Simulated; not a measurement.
# F_O in ZrO2 (P2_1/c), charge 0

One charge state (0) of a substitutional impurity in ZrO2 (P2_1/c), run in a cell of 96 host atoms with 1 O taken out and 1 F put in.

Main program and level: unnamed code; plane-wave PAW DFT, r2SCAN; relaxation and single points of a defect supercell.

### Step 1. The structure

The cell holds 96 atoms: 32 Zr, 63 O and 1 F. Cell: a = 10.304 Å, b = 10.454 Å, c = 10.658 Å, α = 90.0°, β = 99.4°, γ = 90.0°. It derives from ZrO2 (space group P2_1/c). Nearest the centre at fractional (0.465, 0.417, 0.578): F24 at 0.00 Å, Zr14 at 2.05 Å, Zr88 at 2.07 Å, Zr1 at 2.16 Å, O10 at 2.55 Å, O77 at 2.58 Å, O23 at 2.80 Å, O11 at 2.80 Å.

Known beforehand: the electronic dielectric constant, principal values (4.99, 5.46, 5.48), and the static one, principal values (17.55, 22.75, 24.92), computed on the host (DFPT, PBEsol, on the r2SCAN cell), and a cell off the functional's own equilibrium shifts the ionic part.

The cell's shortest repeat is 10.3 Å.

Spin is on, and the cell's moment is fixed at 1 μB.

### Step 2. Geometry, r2SCAN

Each atom starts 0.05 Å or so off its site in a random direction. Forces are taken at one point at (¼, ¼, ¼). The electron count is odd, so at least one spin is unpaired; this run locks the moment at 1 μB.

q0_M1.relax/input.yaml reads:

```yaml
crystal:
  lattice:
    - [10.30448712, 0.0, 0.00352834]
    - [0.0, 10.45403705, 0.0]
    - [-1.74354127, 0.0, 10.51483505]
  atoms:
    - { symbol: Zr, position: [0.36192815, 0.47894413, 0.39512011] }
    - { symbol: Zr, position: [0.36192815, 0.27105587, 0.14512011] }
    - { symbol: Zr, position: [0.13807185, 0.22894413, 0.35487989] }
[... 4 atom lines left out ...]
    - { symbol: O, position: [0.22480158, 0.37868602, 0.23895345] }
    - { symbol: O, position: [0.27519842, 0.12131398, 0.26104655] }
    - { symbol: O, position: [0.22480158, 0.37131398, 0.48895345] }
    - { symbol: O, position: [0.4653976, 0.33315554, 0.32798761] }
[... 1 atom line left out ...]
    - { symbol: Zr, position: [0.36192815, 0.47894413, 0.89512011] }
    - { symbol: Zr, position: [0.36192815, 0.27105587, 0.64512011] }
[... 4 atom lines left out ...]
    - { symbol: O, position: [0.27519842, 0.12868602, 0.51104655] }
    - { symbol: O, position: [0.22480158, 0.37868602, 0.73895345] }
    - { symbol: O, position: [0.27519842, 0.12131398, 0.76104655] }
[... 1 atom line left out ...]
    - { symbol: O, position: [0.4653976, 0.33315554, 0.82798761] }
    - { symbol: F, position: [0.4653976, 0.41684446, 0.57798761] }
    - { symbol: Zr, position: [0.36192815, 0.97894413, 0.39512011] }
[... 1 atom line left out ...]
    - { symbol: Zr, position: [0.13807185, 0.72894413, 0.35487989] }
[... 1 atom line left out ...]
    - { symbol: O, position: [0.0346024, 0.58315554, 0.42201239] }
[... 3 atom lines left out ...]
    - { symbol: O, position: [0.27519842, 0.62131398, 0.26104655] }
[... 4 atom lines left out ...]
    - { symbol: Zr, position: [0.36192815, 0.77105587, 0.64512011] }
[... 1 atom line left out ...]
    - { symbol: Zr, position: [0.13807185, 0.52105587, 0.60487989] }
[... 2 atom lines left out ...]
    - { symbol: O, position: [0.27519842, 0.62868602, 0.51104655] }
[... 1 atom line left out ...]
    - { symbol: O, position: [0.27519842, 0.62131398, 0.76104655] }
[... 3 atom lines left out ...]
    - { symbol: Zr, position: [0.86192815, 0.47894413, 0.39512011] }
[... 1 atom line left out ...]
    - { symbol: Zr, position: [0.63807185, 0.22894413, 0.35487989] }
[... 1 atom line left out ...]
    - { symbol: O, position: [0.5346024, 0.08315554, 0.42201239] }
[... 2 atom lines left out ...]
    - { symbol: O, position: [0.72480158, 0.37868602, 0.23895345] }
[... 1 atom line left out ...]
    - { symbol: O, position: [0.72480158, 0.37131398, 0.48895345] }
[... 2 atom lines left out ...]
    - { symbol: Zr, position: [0.86192815, 0.47894413, 0.89512011] }
    - { symbol: Zr, position: [0.86192815, 0.27105587, 0.64512011] }
    - { symbol: Zr, position: [0.63807185, 0.22894413, 0.85487989] }
    - { symbol: Zr, position: [0.63807185, 0.02105587, 0.60487989] }
    - { symbol: O, position: [0.5346024, 0.08315554, 0.92201239] }
    - { symbol: O, position: [0.5346024, 0.16684446, 0.67201239] }
    - { symbol: O, position: [0.77519842, 0.12868602, 0.51104655] }
    - { symbol: O, position: [0.72480158, 0.37868602, 0.73895345] }
    - { symbol: O, position: [0.77519842, 0.12131398, 0.76104655] }
    - { symbol: O, position: [0.72480158, 0.37131398, 0.98895345] }
[... 4 atom lines left out ...]
    - { symbol: Zr, position: [0.63807185, 0.72894413, 0.35487989] }
[... 1 atom line left out ...]
    - { symbol: O, position: [0.5346024, 0.58315554, 0.42201239] }
[... 9 atom lines left out ...]
    - { symbol: Zr, position: [0.63807185, 0.72894413, 0.85487989] }
    - { symbol: Zr, position: [0.63807185, 0.52105587, 0.60487989] }
    - { symbol: O, position: [0.5346024, 0.58315554, 0.92201239] }
    - { symbol: O, position: [0.5346024, 0.66684446, 0.67201239] }
    - { symbol: O, position: [0.77519842, 0.62868602, 0.51104655] }
[... 1 atom line left out ...]
    - { symbol: O, position: [0.77519842, 0.62131398, 0.76104655] }
[... 2 atom lines left out ...]
    - { symbol: O, position: [0.9653976, 0.91684446, 0.57798761] }
  host:
    repeats: [2, 2, 2]
    atoms:
      - { symbol: Zr, position: [0.7238563, 0.95788826, 0.79024022] }
      - { symbol: Zr, position: [0.7238563, 0.54211174, 0.29024022] }
      # ... 10 more atoms of the perfect host
basis:
  ecutwfc: 500
  xc_grid: 2
hamiltonian:
  xc: r2scan
  pseudopotentials: { kind: paw, paw: { folder: soft_1 } }
kpoints:
  mp_grid: { grid: [1, 1, 1], shift: [0.25, 0.25, 0.25] }
magnetization:
  spin_polarized: true
  initial_magnetization: 1
  spin_locking: { lock_magnetization: hard }
scf:
  occupations: { method: fixed }
  max_iter: 80
output:
  forces: true
  charged_corrections:
    epsilon: [[5.41, 0.0, 0.17], [0.0, 5.46, 0.0], [0.17, 0.0, 5.06]]
    static_epsilon: [[24.57, 0.0, 1.56], [0.0, 22.75, 0.0], [1.56, 0.0, 17.9]]
    defect_position: [0.465398, 0.416844, 0.577988]
relax:
  f_tol: 0.02
  max_steps: 80
  random_displacement: { amplitude: 0.05, seed: 4622 }
checkpoint:
  write: "../q0_M1.relax.run"
  compress: false
  write_wavefunctions: true
  write_every: 100000
```

The run is started by

```
> dft run input.yaml --threads 4 --pin off --max-ram 15073MiB --backend cpu --events-out ev --progress --plain --runs-dir out
```

Numbers of over 12 decimals in the logs are rounded to 6 here.

The program printed:

```text
[... repeated set-up lines and file paths are left out, and long positions are rounded to six places ...]
Warning: This run holds its total moment fixed (magnetization.spin_locking.lock_magnetization: hard) and mixes its density by anderson or broyden (scf.mixing.algorithm, typed or taken by auto). [...]
Engine: dft, aarch64-unknown-linux-gnu
Pseudopotentials: kind: paw
Pseudopotential: Zr, paw, valence charge 12, recommended cutoff 500 eV (meta_gga), soft_1/Zr.paw
Pseudopotential: O, paw, valence charge 6, recommended cutoff 500 eV (meta_gga), soft_1/O.paw
Pseudopotential: F, paw, valence charge 7, recommended cutoff 500 eV (meta_gga), soft_1/F.paw
Functional definition: r2SCAN
  parameter k0 = 0.174
  parameter k1 = 0.065
  parameter a1 = 4.9479
  exchange = r2scan_x(k0 = k0, k1 = k1, a1 = a1)
  correlation = r2scan_c
Crystal: 96 atoms, lattice volume = 1132.759 Å³
Basis set: ecut = 500 eV, 28759 PW (Γ), exchange–correlation on 160×160×160 points (8 copies of the dense FFT grid, shifted against one another)
Bands: 481, of which v1, the nominal top of the filled ones, is band 385 counted from 1 (384 counted from 0)
Symmetry: 1 space group operations
k-points: 1
Non-local potential: Zr, projectors of the file, l = 0: 3, l = 1: 2, l = 2: 2, l = 3: 1
Non-local potential: O, projectors of the file, l = 0: 2, l = 1: 2, l = 2: 1
Non-local potential: F, projectors of the file, l = 0: 2, l = 1: 2, l = 2: 1
PAW form: soft (Blöchl's): semilocal exchange-correlation on the pseudo side does not see the compensation charge
PAW frozen core: Zr, regenerated for the run's functional (the file was generated under x = pbe(κ = 0.804, μ = 0.219515), c = pbe(β = 0.066725))
PAW frozen core: O, regenerated for the run's functional (the file was generated under x = pbe(κ = 0.804, μ = 0.219515), c = pbe(β = 0.066725))
PAW frozen core: F, regenerated for the run's functional (the file was generated under x = pbe(κ = 0.804, μ = 0.219515), c = pbe(β = 0.066725))
PAW one-centre angular grid: Zr, 590 points (default); XC on 160 Gauss nodes
PAW one-centre angular grid: O, 302 points (default); XC on 160 Gauss nodes
PAW one-centre angular grid: F, 302 points (default); XC on 160 Gauss nodes
Initial density: superposition of atomic densities (chi_scale 0.1, normalization cell, long waves kept (reshape's long-wave potential 0.29 eV rms))
Starting moments: Σ|m| = 1 μB on 96 of 96 sites
Initial wavefunctions: pseudopotential atomic-orbital guess
Functional: x = r2scan, c = r2scan; τ floored in thin density (d = 2e-4 eV/Å³)
SCF iter   1: F=—  HF=-171066.076748 eV  |F-HF|=—  |Δ(HF+E_count)|=         —  Δρ=3.92e-2 (↑3.86e-2 ↓3.92e-2)  dr2=8.30e1  dr2_τ=2.29e0  dr2_m=1.30e-2  M=1.000 μB ∫|m|=1.017 μB  β_m=1.20  ethr=3.10e-3  ⟨swp⟩=4.0  Hψ=2868  notcnv=0  defer=186
preconditioner: auto → Resta (q_TF=auto, 2.558 Å⁻¹)  ε∞=5.1  [insulator: Δε(μ)=0.131 eV  Ē_g=12.335 eV  n_scr=316 (ndim 8)  ℏωp=25.0 eV  f_vac=0.000  ε∞_Penn≈5.1]
spin=Collinear: Resta preconditioning applied to the charge; magnetization (m = ρ↑ − ρ↓) channel mixes plain (no charge-response kernel on spin).
SCF iter   2: F=—  HF=-171060.331203 eV  |F-HF|=—  |Δ(HF+E_count)|=    5.75e0  Δρ=2.20e-2 (↑2.20e-2 ↓2.20e-2)  dr2=2.55e1  dr2_τ=3.25e-1  dr2_m=8.01e-4  M=1.000 μB ∫|m|=1.067 μB  β_m=1.20  ethr=3.10e-3  ⟨swp⟩=2.0  Hψ=1557  notcnv=0  defer=177  κ⁻¹=1.0e0(r=1)
SCF iter   3: F=—  HF=-171061.440478 eV  |F-HF|=—  |Δ(HF+E_count)|=    1.11e0  Δρ=1.47e-2 (↑1.47e-2 ↓1.47e-2)  dr2=1.03e1  dr2_τ=1.23e-1  dr2_m=3.05e-3  M=1.000 μB ∫|m|=1.093 μB  β_m=1.20  ethr=3.10e-3  ⟨swp⟩=2.0  Hψ=1428  notcnv=0  defer=178  κ⁻¹=9.0e-2(r=2)
SCF iter   4: F=—  HF=-171061.901252 eV  |F-HF|=—  |Δ(HF+E_count)|=   4.61e-1  Δρ=7.78e-3 (↑7.78e-3 ↓7.32e-3)  dr2=2.19e0  dr2_τ=3.36e-2  dr2_m=2.00e-2  M=1.000 μB ∫|m|=1.139 μB  β_m=1.20  ethr=1.34e-3  ⟨swp⟩=3.0  Hψ=1558  notcnv=0  defer=189  κ⁻¹=1.8e-2(r=3)
SCF iter   5: F=—  HF=-171061.838036 eV  |F-HF|=—  |Δ(HF+E_count)|=   6.32e-2  Δρ=3.99e-3 (↑3.99e-3 ↓3.97e-3)  dr2=9.61e-1  dr2_τ=8.09e-3  dr2_m=2.09e-3  M=1.000 μB ∫|m|=1.120 μB  β_m=1.20  ethr=2.84e-4  ⟨swp⟩=3.5  Hψ=1656  notcnv=0  defer=189  κ⁻¹=5.5e-3(r=4)
SCF iter   6: F=—  HF=-171061.757437 eV  |F-HF|=—  |Δ(HF+E_count)|=   8.06e-2  Δρ=1.77e-3 (↑1.56e-3 ↓1.77e-3)  dr2=1.07e-1  dr2_τ=2.75e-3  dr2_m=6.90e-3  M=1.000 μB ∫|m|=1.122 μB  β_m=1.20  ethr=1.25e-4  ⟨swp⟩=5.0  Hψ=1567  notcnv=0  defer=189  κ⁻¹=1.9e-3(r=5)
SCF iter   7: F=—  HF=-171061.805781 eV  |F-HF|=—  |Δ(HF+E_count)|=   4.83e-2  Δρ=2.06e-3 (↑2.06e-3 ↓1.13e-3)  dr2=1.54e-1  dr2_τ=2.52e-3  dr2_m=8.61e-3  M=1.000 μB ∫|m|=1.118 μB  β_m=1.20  ethr=1.39e-5  ⟨swp⟩=3.5  Hψ=1810  notcnv=0  defer=189  κ⁻¹=1.4e-3(r=6)
SCF iter   8: F=—  HF=-171061.806357 eV  |F-HF|=—  |Δ(HF+E_count)|=   5.77e-4  Δρ=1.70e-3 (↑1.70e-3 ↓1.07e-3)  dr2=1.16e-1  dr2_τ=1.56e-3  dr2_m=4.05e-3  M=1.000 μB ∫|m|=1.118 μB  β_m=1.20  ethr=1.39e-5  ⟨swp⟩=3.5  Hψ=1162  notcnv=0  defer=189  κ⁻¹=4.1e-5(r=7)
SCF iter   9: F=—  HF=-171061.807088 eV  |F-HF|=—  |Δ(HF+E_count)|=   7.31e-4  Δρ=9.65e-4 (↑9.65e-4 ↓7.52e-4)  dr2=2.94e-2  dr2_τ=5.55e-4  dr2_m=1.41e-3  M=1.000 μB ∫|m|=1.117 μB  β_m=1.20  ethr=1.39e-5  ⟨swp⟩=5.0  Hψ=1560  notcnv=0  defer=189  κ⁻¹=3.6e-5(r=8)
SCF iter  10: F=—  HF=-171061.816620 eV  |F-HF|=—  |Δ(HF+E_count)|=   9.53e-3  Δρ=1.36e-3 (↑1.36e-3 ↓3.83e-4)  dr2=7.42e-2  dr2_τ=1.05e-3  dr2_m=4.59e-3  M=1.000 μB ∫|m|=1.121 μB  β_m=1.20  ethr=3.82e-6  ⟨swp⟩=6.0  Hψ=1570  notcnv=0  defer=189  κ⁻¹=7.1e-5(r=8)
SCF iter  11: F=—  HF=-171061.813986 eV  |F-HF|=—  |Δ(HF+E_count)|=   2.63e-3  Δρ=7.95e-4 (↑7.95e-4 ↓3.28e-4)  dr2=2.58e-2  dr2_τ=3.73e-4  dr2_m=1.48e-3  M=1.000 μB ∫|m|=1.121 μB  β_m=1.20  ethr=3.82e-6  ⟨swp⟩=3.5  Hψ=1680  notcnv=0  defer=189  κ⁻¹=1.1e-4(r=8)
SCF iter  12: F=—  HF=-171061.813906 eV  |F-HF|=—  |Δ(HF+E_count)|=   7.92e-5  Δρ=2.25e-4 (↑2.25e-4 ↓1.30e-4)  dr2=1.73e-3  dr2_τ=3.22e-5  dr2_m=1.15e-4  M=1.000 μB ∫|m|=1.119 μB  β_m=1.20  ethr=3.36e-6  ⟨swp⟩=4.0  Hψ=1692  notcnv=0  defer=189  κ⁻¹=3.6e-4(r=8)
SCF iter  13: F=—  HF=-171061.812159 eV  |F-HF|=—  |Δ(HF+E_count)|=   1.75e-3  Δρ=9.34e-5 (↑9.34e-5 ↓8.87e-5)  dr2=3.01e-4  dr2_τ=6.69e-6  dr2_m=3.55e-6  M=1.000 μB ∫|m|=1.118 μB  β_m=1.20  ethr=2.25e-7  ⟨swp⟩=2.0  Hψ=1732  notcnv=0  defer=189  κ⁻¹=8.7e-5(r=8)
SCF iter  14: F=—  HF=-171061.812281 eV  |F-HF|=—  |Δ(HF+E_count)|=   1.22e-4  Δρ=4.38e-5 (↑4.38e-5 ↓4.14e-5)  dr2=5.72e-5  dr2_τ=1.60e-6  dr2_m=1.58e-6  M=1.000 μB ∫|m|=1.118 μB  β_m=1.20  ethr=3.91e-8  ⟨swp⟩=3.0  Hψ=1752  notcnv=0  defer=189  κ⁻¹=5.2e-5(r=8)
[...]
relax step   4: F+E_penalty+E_count = -171064.10272943 eV  Δ(F+E_penalty+E_count) = -2.611e-2 eV  max|allowed force component| = 9.296e-2 eV/Å  Δτ_max = 0.0398 Å  (9 SCF iters, dr2 threshold 3.18e-6 eV, accepted)
relax step   5: F+E_penalty+E_count = -171064.10595745 eV  Δ(F+E_penalty+E_count) = -3.228e-3 eV  max|allowed force component| = 4.519e-2 eV/Å  Δτ_max = 0.0107 Å  (8 SCF iters, dr2 threshold 5.40e-7 eV, accepted)
SCF iter   1: F=—  HF=-171064.107389 eV  |F-HF|=—  |Δ(HF+E_count)|=         —  Δρ=1.29e-4 (↑1.29e-4 ↓1.29e-4)  dr2=4.76e-4  dr2_τ=2.50e-3  dr2_m=1.53e-6  M=1.000 μB ∫|m|=1.121 μB  β_m=1.20  ethr=6.02e-7  ⟨swp⟩=4.0  Hψ=2083  notcnv=0  defer=189
SCF iter   2: F=—  HF=-171064.108755 eV  |F-HF|=—  |Δ(HF+E_count)|=   1.37e-3  Δρ=9.32e-5 (↑9.31e-5 ↓9.32e-5)  dr2=2.37e-4  dr2_τ=5.14e-6  dr2_m=8.02e-8  M=1.000 μB ∫|m|=1.121 μB  β_m=1.20  ethr=6.18e-8  ⟨swp⟩=2.0  Hψ=1795  notcnv=0  defer=176  κ⁻¹=1.0e0(r=1)
SCF iter   3: F=—  HF=-171064.108744 eV  |F-HF|=—  |Δ(HF+E_count)|=   1.08e-5  Δρ=5.33e-5 (↑5.33e-5 ↓5.33e-5)  dr2=7.63e-5  dr2_τ=1.74e-6  dr2_m=3.17e-8  M=1.000 μB ∫|m|=1.121 μB  β_m=1.20  ethr=3.08e-8  ⟨swp⟩=2.0  Hψ=984  notcnv=0  defer=174  κ⁻¹=2.1e-2(r=2)
SCF iter   4: F=—  HF=-171064.106934 eV  |F-HF|=—  |Δ(HF+E_count)|=   1.81e-3  Δρ=1.65e-5 (↑1.62e-5 ↓1.65e-5)  dr2=1.08e-5  dr2_τ=1.62e-7  dr2_m=8.99e-9  M=1.000 μB ∫|m|=1.121 μB  β_m=1.20  ethr=9.93e-9  ⟨swp⟩=2.0  Hψ=1300  notcnv=0  defer=174  κ⁻¹=9.1e-4(r=3)
SCF iter   5: F=—  HF=-171064.106936 eV  |F-HF|=—  |Δ(HF+E_count)|=   2.06e-6  Δρ=6.97e-6 (↑6.97e-6 ↓6.89e-6)  dr2=1.71e-6  dr2_τ=3.28e-8  dr2_m=1.50e-8  M=1.000 μB ∫|m|=1.121 μB  β_m=1.20  ethr=1.40e-9  ⟨swp⟩=2.0  Hψ=1170  notcnv=0  defer=174  κ⁻¹=2.9e-4(r=4)
SCF iter   6: F=—  HF=-171064.106936 eV  |F-HF|=—  |Δ(HF+E_count)|=   4.05e-7  Δρ=4.07e-6 (↑4.04e-6 ↓4.07e-6)  dr2=5.52e-7  dr2_τ=9.18e-9  dr2_m=1.48e-9  M=1.000 μB ∫|m|=1.122 μB  β_m=1.20  ethr=2.23e-10  ⟨swp⟩=2.5  Hψ=1556  notcnv=0  defer=174  κ⁻¹=6.1e-5(r=5)
SCF iter   7: F=—  HF=-171064.106937 eV  |F-HF|=—  |Δ(HF+E_count)|=   1.23e-7  Δρ=2.14e-6 (↑2.07e-6 ↓2.14e-6)  dr2=1.32e-7  dr2_τ=2.94e-9  dr2_m=1.84e-9  M=1.000 μB ∫|m|=1.122 μB  β_m=1.20  ethr=7.18e-11  ⟨swp⟩=2.5  Hψ=1432  notcnv=0  defer=174  κ⁻¹=2.6e-5(r=6)
SCF iter   8: F=-171064.106937 eV  HF=-171064.106937 eV  |F-HF|=6.20e-9  |Δ(HF+E_count)|=   6.42e-8  Δρ=9.45e-7 (↑9.45e-7 ↓8.84e-7)  dr2=2.62e-8  dr2_τ=5.12e-10  dr2_m=3.90e-10  M=1.000 μB ∫|m|=1.122 μB  ethr=1.30e-11  ⟨swp⟩=3.5  Hψ=2508  notcnv=0
SCF 6 converged in 8 iterations: F = -171064.106937 eV  dr2 = 2.62e-8
relax step   6: F+E_penalty+E_count = -171064.10693663 eV  Δ(F+E_penalty+E_count) = -9.792e-4 eV  max|allowed force component| = 1.076e-2 eV/Å  Δτ_max = 0.0033 Å  (8 SCF iters, accepted)
NSCF: frozen V_eff on 1 k-points
the band table was solved once a step of the walk had ended and its energy, with any forces and stress, was formed, with the checks that follow a solve (4017 applications of the Hamiltonian). They found nothing against the state; [...]
iter 1 solved again at ethr=3.42e-12 eV; its pass at ethr=3.10e-3 eV (dr2=2.63e-8 eV) is discarded
SCF iter   1: F=—  HF=-171064.106937 eV  |F-HF|=—  |Δ(HF+E_count)|=         —  Δρ=9.45e-7 (↑9.45e-7 ↓8.83e-7)  dr2=2.63e-8  dr2_τ=5.12e-10  dr2_m=3.91e-10  M=1.000 μB ∫|m|=1.122 μB  β_m=1.20  ethr=3.42e-12  ⟨swp⟩=2.5  Hψ=3413  notcnv=0
SCF iter   2: F=-171064.106937 eV  HF=-171064.106937 eV  |F-HF|=4.39e-9  |Δ(HF+E_count)|=   4.95e-9  Δρ=6.77e-7 (↑6.77e-7 ↓6.77e-7)  dr2=1.59e-8  dr2_τ=2.63e-10  dr2_m=1.23e-11  M=1.000 μB ∫|m|=1.122 μB  ethr=3.42e-12  ⟨swp⟩=2.0  Hψ=1739  notcnv=0
SCF 7 converged in 2 iterations: F = -171064.106937 eV  dr2 = 1.59e-8
NSCF: frozen V_eff on 1 k-points
the band table was solved once a step of the walk had ended and its energy, with any forces and stress, was formed, with the checks that follow a solve (2703 applications of the Hamiltonian). They found nothing against the state; [...]
SCF converged after 2 iterations
Stability not checked: this state was not tested for a lower state beside it, because the mixer in use, unlike msr1, does not test its closes by its own steps (another_mixer; see scf.mixing.algorithm and scf.lower_state_search)
Magnetization: 1.0000 μB (385.0000 up, 384.0000 down)
Absolute magnetization: 1.1298 μB (∫|ρ↑−ρ↓|, with the PAW one-centre terms)
Spin contamination: 0.0005 ħ² per cell (⟨S²⟩ above its minimum at these occupations)
Per-site moments (μB) at R_I (Å): [(0.012122, 0.847863), (0.00512649, 0.846632), (0.00987488, 0.846468), [... 93 left out ...]
Free energy (F): -171064.106937 eV
Harris-Foulkes:  -171064.106937 eV  (|F-HF|=4.39e-9)
Internal energy: -171064.106937 eV  (E = F + TS)
E sigma→0 (E₀):  -171064.106937 eV
Fermi energy:    14.229892 (↑ 14.229892, ↓ 9.912606) eV
--- Per-component energies (eV) ---
  E_band       = -3663.015048
  E_kinetic    = 21071.700157
  E_local      = -40122.384125  (includes V_loc(G=0)·N_el)
  E_nonlocal   = 5634.778519
  E_hartree    = 14008.118232
  E_xc         = -9391.774571
  E_vxc        = -13123.460424  (∫ρ·V_xc dr)
  E_paw        = -105963.266668  (= ΣΔE_a)
  E_vpaw       = -5942.496886  (= ΣTr[D̂ρ^β])
  E_aug_tail   = 0.016987  (compensation charges beyond the density's cutoff)
  E_vtau       = 802.595037  (kinetic-family band-sum trace: ∫τ·v_τ [+ j·A + Jᵃ·Aᵃ] dr)
  E_ewald      = -56293.980047
  E_core_change = -7.315421  (= ΣΔE_core)
  E_smearing   = -0.000000  (= −TS)
  E_closure    = 0.000000  (closes the sum)
  Σ components = -171064.106937   (vs F -171064.106937, Δ=0.00e0)
--- Forces (eV/Å), atoms counted from 1 ---
  atom   1  Zr     0.00140843     0.00375568    -0.00235124
  atom   2  Zr     0.00004075    -0.00428846    -0.00341169
  [... 7 atoms left out ...]
  atom  10  O     -0.00237740     0.00231205     0.00004202
  atom  11  O     -0.00152416    -0.00158505     0.00108060
  [... 2 atoms left out ...]
  atom  14  Zr    -0.00121805    -0.01077532     0.00691569
  [... 8 atoms left out ...]
  atom  23  O     -0.00179516    -0.00142224    -0.00048730
  atom  24  F      0.00993394     0.00708895    -0.00321921
  [... 41 atoms left out ...]
  atom  66  O     -0.00374620     0.00163518    -0.00001717
  [... 10 atoms left out ...]
  atom  77  O     -0.00250453     0.00024340    -0.00112984
  [... 10 atoms left out ...]
  atom  88  Zr    -0.00457788    -0.00668207    -0.00051393
  [... 1 atom left out ...]
  atom  90  O      0.00220988    -0.00054116     0.00093585
  [... 6 atoms left out ...]
  max |Σ_I F_I| component: 1.02e-3 eV/Å
--- Band table (eV) ---
  k-point 0 ↑: bands = ["-39.1544", "-39.1107", "-39.0807", "-38.9830", [... 473 left out ...] "17.4794", "17.4919", "17.5451", "17.5687"]
  k-point 0 ↓: bands = ["-39.1125", "-39.0903", "-39.0339", "-38.9681", [... 473 left out ...] "17.4989", "17.5079", "17.5629", "17.5849"]
--- Relaxed structure (6 steps of the walk, 6 accepted, 0 SCFs on fresh bases) ---
  F+E_penalty+E_count = -171064.10693663 eV   max|allowed force component| = 1.076e-2 eV/Å
  atoms:
    - { symbol: Zr, position: [0.358662, 0.483253, 0.388506] }
    - { symbol: Zr, position: [0.361484, 0.270435, 0.145273] }
    [... 7 atoms left out ...]
    - { symbol: O, position: [0.236229, 0.370003, 0.491227] }
    - { symbol: O, position: [0.464975, 0.333778, 0.331716] }
    [... 2 atoms left out ...]
    - { symbol: Zr, position: [0.355338, 0.261425, 0.650035] }
    [... 8 atoms left out ...]
    - { symbol: O, position: [0.464786, 0.334637, 0.824626] }
    - { symbol: F, position: [0.470247, 0.416643, 0.582601] }
    [... 41 atoms left out ...]
    - { symbol: O, position: [0.533565, 0.170091, 0.668883] }
    [... 10 atoms left out ...]
    - { symbol: O, position: [0.536192, 0.580830, 0.426140] }
    [... 10 atoms left out ...]
    - { symbol: Zr, position: [0.650882, 0.527446, 0.606461] }
    [... 1 atom left out ...]
    - { symbol: O, position: [0.535382, 0.663119, 0.672900] }
    [... 6 atoms left out ...]
```

Run time: 13 min. Hardware: 4 threads of Arm Neoverse V2, shared host; peak memory 7.7 GiB.

(Part 1 of 2 ends here.)

[Logs are printed without paths, hosts, clocks, repeated set-up lines and the standing remarks that a program may print on its own settings, such as how far it seeks lower states.]

[Hosts, paths, dates, database ids (printed as entryN), source tags and the programs' standing remarks are cut or masked in the printed files.]

[A defect's name tells the site on which it was built; relaxed atoms can leave that site.]

[For some hosts the program warned that the k-mesh of the response run may be too coarse for force constants and the static dielectric constant; such warnings are not shown here.]
